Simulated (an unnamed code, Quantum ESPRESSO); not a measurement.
## MoSi2 (001), C11b: a film clamped to its substrate

A thin film takes the in-plane lattice of its substrate and is free along the normal. How do the free axis and the stress follow the misfit? The strained cell has c along the film normal; unstrained it is a = 3.1888 Å, b = 3.1888 Å, c = 7.8176 Å, α = 90.00°, β = 90.00°, γ = 90.00°, with 6 atoms.

Calculated with Quantum ESPRESSO 7.5, PBEsol, GBRV 1.5 ultrasoft potentials, cutoff 680 eV, Fermi–Dirac smearing 0.05 eV, k-mesh 14×14×6, no spin polarisation, no spin-orbit coupling.

Relaxed positions at 0 %:

```csv
atom,x,y,z
Mo,0.0000,0.0000,0.0000
Mo,0.5000,0.5000,0.5000
Si,0.0000,0.0000,0.3351
Si,0.0000,0.0000,0.6649
Si,0.5000,0.5000,0.8351
Si,0.5000,0.5000,0.1649
```

```
ε∥ (%)   a (Å)   c (Å)  ε⊥ (%)  σ (GPa, tension positive)
    −3  3.0932  7.9183   1.289                     −16.82
    −2  3.1251  7.8809   0.810                     −10.83
    −1  3.1570  7.8477   0.386                      −5.21
     0  3.1888  7.8171  −0.006                       0.01
     2  3.2526  7.7649  −0.674                       9.25
     3  3.2845  7.7415  −0.973                      13.30
```

**Question.** A film of this kind shows the reflection with d = c/6 at 2θ = 72.784° (Cu Kα1, λ = 1.5406 Å). What are its in-plane strain and stress?

Least squares with y = y0 + y1 ε + y2 ε² (ε in %) gives ε⊥ = −0.006 + (−0.3751) ε + (0.0183) ε² and σ = 0.00 + (5.020) ε + (−0.196) ε² GPa. The linear terms put the ratio of free to applied strain at −0.375 and the biaxial modulus at 502 GPa.

Bragg's law gives c = 6λ/(2 sin θ) = 7.7899 Å, so ε⊥ = −0.354 %. Solving the quadratic for the root near zero gives ε∥ = 0.97 % and σ = 4.70 GPa. The run was made at +1 % and its stress is 4.82 GPa.

With c as the unique axis, zero normal stress gives ε⊥/ε∥ = −2C13/C33 for relaxed atoms, so 2C13/C33 is about 0.38.

The negative ε² term means that the crystal stiffens in compression and softens in tension.

The same fit over all rows at other levels or in other programs gives the strain ratio = −0.376 with PBEsol (unnamed code) and −0.372 with PBEsol (Quantum ESPRESSO, PseudoDojo).

Wall times in the study that this comes from, which may hold more runs than are used here (cell relaxation, PBEsol, Si2Mo), on shared hosts:

| program | atoms | k-mesh | cutoff | hardware | runs | wall time |
| --- | --- | --- | --- | --- | --- | --- |
| unnamed code | 3 | 19×19×19 | 600 eV | 4 threads of Arm Neoverse V2 | 1 | 35 s |
| unnamed code | 6 | 14×14×6 | 600 eV | 4 threads of Arm Neoverse V2 | 7 | 15 to 28 s each |

[Logs are printed without paths, hosts, clocks, repeated set-up lines and the standing remarks that a program may print on its own settings, such as how far it seeks lower states.]
